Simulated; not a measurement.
# Cu2Se (Fm-3m): a soft mode frozen in, part 3 of 3

Which phase does Cu2Se (Fm-3m) fall into along its unstable mode, and how much energy does it gain?

DFT PBEsol, scalar-relativistic, plane waves, PAW; PAW set soft_1.

So far. Step 5 (Energy along the mode, all amplitudes (two of the runs …): The lowest of the steps tried is at 0.14 Å, 6.56 meV/atom below the parent; the bottom of the well need not coincide with a step. Step 7 (The new phase in its own primitive cell): The largest force component left is 0.46 meV/Å and the pressure is 0.003 GPa, within the tolerances set. The cell now holds 15.31 Å³/atom. The relaxed cell has a, b, c = 6.232, 5.460, 5.398 Å (conventional setting).

### 8. Modes of the new phase, k-mesh 10×10×8

A relaxed structure may still be a saddle point, so its zone-centre modes are computed. No field response is asked, since the mesh shows no gap.

File input.yaml:

```yaml
crystal:
  lattice:
    - [3.1159536584, -2.730053544, 0.0]
    - [3.1159536584, 2.730053544, 0.0]
    - [0.0, 0.0, 5.3977375738]
  atoms:
    - { symbol: Cu, position: [0.2012482779, 0.2012482779, 0.0] }
    - { symbol: Cu, position: [0.7987517221, 0.7987517221, 0.5] }
    - { symbol: Cu, position: [0.2012482779, 0.2012482779, 0.5] }
    - { symbol: Cu, position: [0.7987517221, 0.7987517221, 0.0] }
    - { symbol: Se, position: [0.3025048057, 0.6974951943, 0.25] }
    - { symbol: Se, position: [0.6974951943, 0.3025048057, 0.75] }
kpoints:
  mp_grid: { grid: [10, 10, 8] }
hamiltonian:
  xc: pbesol
  pseudopotentials: { kind: paw, paw: { folder: soft_1 }, xc_functional: pbe }
scf:
  occupations: { method: methfessel_paxton, width: 0.2 }
output:
  eigenvalues: true
phonons:
  method: dfpt
```

Run with:

```bash
dft run input.yaml --threads 4 --pin off --max-ram 10240MiB --backend cpu --events-out ev --progress --plain --runs-dir out
```

Numbers of over 12 decimals in the logs are rounded to 6 here.

What it wrote:

```text
[...]
Crystal: 6 atoms, lattice volume = 91.834 Å³
Basis set: ecut = 420 eV, 1789 PW (Γ), exchange–correlation on 60×60×80 points (8 copies of the dense FFT grid, shifted against one another)
Bands: 65, of which v1, the nominal top of the filled ones, is band 54 counted from 1 (53 counted from 0)
Symmetry: 8 space group operations
k-points: 404 of 800 (irreducible under 1 space group operation, time reversal used)
[...]
SCF iter   1: F=—  HF=-37204.286179 eV  |F-HF|=—  |Δ(HF+E_count)|=         —  Δρ=4.97e-2  dr2=2.53e0  ethr=3.10e-3  ⟨swp⟩=5.1  Hψ=80696  notcnv=0  defer=4
[...]
SCF iter  14: F=-37203.542814 eV  HF=-37203.542814 eV  |F-HF|=0.00e0  |Δ(HF+E_count)|=    0.00e0  S|Δr|=    0.00e0  Δρ=2.88e-8  dr2=8.11e-13  ethr=1.00e-12  ⟨swp⟩=10.4  Hψ=140609  notcnv=0
SCF 1 converged in 14 iterations: F = -37203.542814 eV  dr2 = 8.11e-13
[...]
DFPT response loops at Γ: preconditioner auto → Kerker (q_TF=auto, 2.803 Å⁻¹) (partly filled bands, converged f_vac=0.055); β = 1.00, the filter's whole step (`scf.mixing.beta` (0.50) is not read by the response loops under this deck's `scf.mixing.preconditioner`; to damp them name `kerker` or `kerker_dos`, under which they read `scf.mixing.beta`, and type it under 1.00, their step now; both keys bind the ground state too); Broyden in place of MSR1
SCF converged after 14 iterations
[...]
Free energy (F): -37203.542814 eV
[...]
Internal energy: -37203.544265 eV  (E = F + TS)
E sigma→0 (E₀):  -37203.543177 eV
Entropy (-TS):   0.001451 eV (0.242 meV/atom)
Fermi energy:    13.513055 eV
[...]
--- Band table (eV; the first three rows and the last of 404) ---
  k-point 0: bands = [... 50 lower, 11.7872, 12.6636, 12.8601, 13.4294, 13.6781, 14.3371, 15.3260, 16.6394, ... 7 higher]
  k-point 1: bands = [... 50 lower, 11.7600, 12.5299, 12.8641, 13.2233, 13.9463, 14.4154, 15.2075, 16.4212, ... 7 higher]
  k-point 2: bands = [... 50 lower, 11.8419, 12.3166, 12.7738, 12.8425, 14.4950, 14.6696, 14.9840, 15.8501, ... 7 higher]
  k-point 403: bands = [... 50 lower, 11.3212, 11.3212, 11.5277, 11.5277, 16.6231, 16.6231, 17.8419, 17.8419, ... 7 higher]
--- Phonons (Γ-DFPT): 6 representative perturbations + reference, on 404 of 800 k-points (Σ response iterations 24) ---
  k mesh reduced under 1 symmetry operation, with k and −k counted as one. Each operation leaves every solved perturbation unchanged. A smaller set is not used because it would not reduce the number of displacements times k-points to solve
  ASR residual: 2.838e-5 → 0.000e0 eV/Å²; symmetrization residual: 9.429e-6 eV/Å²
  ASR residual per site (eV/Å²): 1.03e-5 1.03e-5 1.03e-5 1.03e-5 2.84e-5 2.84e-5
  Γ frequencies (cm⁻¹): -30.64 0.00 0.00 0.00 49.63 64.57 87.10 91.63 107.08 113.10 122.61 131.94 135.59 168.39 168.42 171.98 179.81 208.10
  non-analytic LO–TO correction: not included (Born effective charges unavailable; polar crystals: no LO–TO splitting at Γ)
```

Elapsed: 11 min, on 4 threads of Arm Neoverse V1, shared host; peak memory 6.3 GiB.

Numbers from this step:

- sum-rule residual before enforcement: 2.84e-5 eV/Å²
- point group: mmm
- highest optical mode at the zone centre (no LO-TO term): 208.1 cm⁻¹
- lowest optical zone-centre mode: -30.64 cm⁻¹

Patterns of degenerate modes are one choice out of their space. The modes at Γ (shares of kinetic energy by element, %) (negative means imaginary):

| mode | frequency (cm⁻¹) | symmetry | Cu % | Se % |
| --- | --- | --- | --- | --- |
| 1 | -30.6 | B1g | 75 | 25 |
| 2 | 0.0 | acoustic | 62 | 38 |
| 3 | 0.0 | acoustic | 62 | 38 |
| 4 | 0.0 | acoustic | 62 | 38 |
| 5 | 49.6 | B1u | 70 | 30 |
| 6 | 64.6 | B2g | 100 | 0 |
| 7 | 87.1 | Au | 100 | 0 |
| 8 | 91.6 | B2u | 62 | 38 |
| 9 | 107.1 | B2g | 100 | 0 |
| 10 | 113.1 | Ag | 49 | 51 |
| 11 | 122.6 | B1u | 68 | 32 |
| 12 | 131.9 | B3u | 38 | 62 |
| 13 | 135.6 | B1g | 95 | 5 |
| 14 | 168.4 | B2u | 77 | 23 |
| 15 | 168.4 | B3g | 95 | 5 |
| 16 | 172.0 | B1g | 30 | 70 |
| 17 | 179.8 | B3g | 5 | 95 |
| 18 | 208.1 | Ag | 51 | 49 |

Displacements in mode 1 (-30.6 cm⁻¹), the largest set to 1:
```
Cu1  0.00 -1.00 -0.34
Cu2  0.00  1.00 -0.34
Cu3  0.00 -1.00  0.34
Cu4  0.00  1.00  0.34
Se5 -0.78  0.00  0.00
Se6  0.78  0.00  0.00
```

Displacements in mode 5 (49.6 cm⁻¹), the largest set to 1:
```
Cu1  0.00 -1.00 -0.60
Cu2  0.00  1.00 -0.60
Cu3  0.00  1.00 -0.60
Cu4  0.00 -1.00 -0.60
Se5  0.00  0.00  0.97
Se6  0.00  0.00  0.97
```

Before it was imposed, the acoustic sum rule was missed by 2.8e-5 eV/Å². Small misses are needed for a sound result but don't prove that mesh and cutoff are converged. The lowest optical mode is imaginary, 30.6i cm⁻¹, so the energy falls along it.

### 9. Results

```json
{"unstable mode of the parent": "q = (0, -0.5, -0.5), 64i cm⁻¹", "depth at the lowest point sampled": "6.56 meV/atom", "largest atomic shift at that point": "0.14 Å", "space group reached (within 0.01 Å)": "Cmcm", "energy gained over the parent (first relaxation, on the mesh of the frozen mode)": "31.9 meV/atom", "volume per atom, phase reached": "15.3 Å³", "lowest optical zone-centre mode, phase reached": "-30.6 cm⁻¹", "highest optical mode at the zone centre (no LO-TO term), phase reached": "208 cm⁻¹"}
```

In words: Along this mode the structure falls into Cmcm, 31.9 meV/atom below the parent. At the parent's cell the well is 6.559 meV/atom deep on the steps tried, with its lowest point at a shift of 0.14 Å. Relaxing atoms and cell changes the gain by +25.39 meV/atom against the lowest step (energies at zero smearing). Most of the total comes from this relaxation. The new phase still has an imaginary mode at the zone centre of its cell, so it is a saddle point on the way to a lower structure. Of the 3 patterns followed to their end from this parent, this one ends 10.9 meV/atom above the lowest, Pmmn. Each path keeps the symmetry of its pattern, so a lower phase may lie along a pattern not tried. With no gap, or one that is small against the smearing, the frequencies hang on the k mesh and the smearing, most of all near Kohn anomalies. The PAW files were made for PBE and serve the other functionals too.

[Logs are printed without paths, hosts, clocks, repeated set-up lines and the standing remarks that a program may print on its own settings, such as how far it seeks lower states.]

[Hosts, paths, dates, database ids (printed as entryN), source tags and the programs' standing remarks are cut or masked in the printed files.]
